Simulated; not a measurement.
System: EuAl2Ge2, space group P-3m1.

The structure is trigonal, space group P-3m1 (No. 164). Conventional cell: a = 4.214 Å, b = 4.214 Å, c = 7.320 Å, α = 90.00°, β = 90.00°, γ = 120.00°. Eu has 6 Ge at 3.13 Å nearest. Nearest to Al lie 4 Ge at 2.53 to 2.71 Å. Nearest to Ge lie 4 Al at 2.53 to 2.71 Å and 3 Eu at 3.13 Å. Farther neighbours are not listed.

```cif
data_structure
_symmetry_space_group_name_H-M 'P 1'
_symmetry_Int_Tables_number 1
_cell_length_a 4.2140
_cell_length_b 8.4280
_cell_length_c 7.3200
_cell_angle_alpha 90.000
_cell_angle_beta 90.000
_cell_angle_gamma 120.000
_cell_volume 225.14
loop_
_atom_site_label
_atom_site_type_symbol
_atom_site_fract_x
_atom_site_fract_y
_atom_site_fract_z
_atom_site_occupancy
Eu1 Eu 0.00000 0.00000 0.00000 1
Eu2 Eu 0.00000 0.50000 0.00000 1
Al3 Al 0.33333 0.33333 0.63830 1
Al4 Al 0.33333 0.83333 0.63830 1
Al5 Al 0.66667 0.16667 0.36170 1
Al6 Al 0.66667 0.66667 0.36170 1
Ge7 Ge 0.33333 0.33333 0.26840 1
Ge8 Ge 0.33333 0.83333 0.26840 1
Ge9 Ge 0.66667 0.16667 0.73160 1
Ge10 Ge 0.66667 0.66667 0.73160 1
```

Level of theory: PBE with U = 6 eV on Eu f; plane-wave spin-polarised DFT, collinear, PAW, self-consistent single point; PAW set soft_1. Settings: cutoff 420 eV, 8×4×4 k-mesh, Fermi-Dirac occupations, smearing width 0.05 eV, search for lower states off, initial order antiferro q=(0,1/2,0) +-, supercell matrix ([1, 0, 0], [0, 2, 0], [0, 0, 1]), start orbitals atoms, PAW set soft 1, starting moments 7 -7 0 0 0 0 0 0 0 0 μB. Functional: PBE with U = 6 eV on Eu f. The cell is a database entry; whether it is the phase that this substance takes at low temperature was not checked, so the results belong to this structure alone. The program's own search for lower states was off in the run that this rests on. The 4f shell is half filled, so it carries no orbital moment to first order.

**Question.** What does the calculation give for the site moment?

By Hund's rule a half-filled 4f shell holds seven parallel spins, so Eu carries about 7 μB. Opposed moments of equal size cancel, so the cell has no net moment. Symmetry leaves 3 kinds of site among the 10 atoms, and equivalent atoms carry values of equal size. Of the site moment by atom, the largest in size is 6.90 μB, on Eu1.

Site moment by atom:

```
atom  site moment (μB)
 Eu1              6.90
 Eu2             -6.90
 Al3              0.00
 Al4              0.00
 Al5              0.00
 Al6              0.00
 Ge7              0.00
 Ge8              0.00
 Ge9              0.00
Ge10              0.00
```

Measured cost: 54 s on 4 threads of Arm Neoverse V1, shared host (SCF, PBE+U, spin-polarised, EuAl2Ge2, 10 atoms, k-mesh 8×4×4, cutoff 420 eV).

[Logs and program files are shortened in this print: banners, set-up blocks, solver, clock and traceback lines can be left out without a mark of their own.]

[Logs are printed without paths, hosts, clocks, repeated set-up lines and the standing remarks that a program may print on its own settings, such as how far it seeks lower states.]

[Hosts, paths, dates, database ids (printed as entryN), source tags and the programs' standing remarks are cut or masked in the printed files.]

[Where a cell is said to come from a database of computed structures, the database is the Materials Project.]
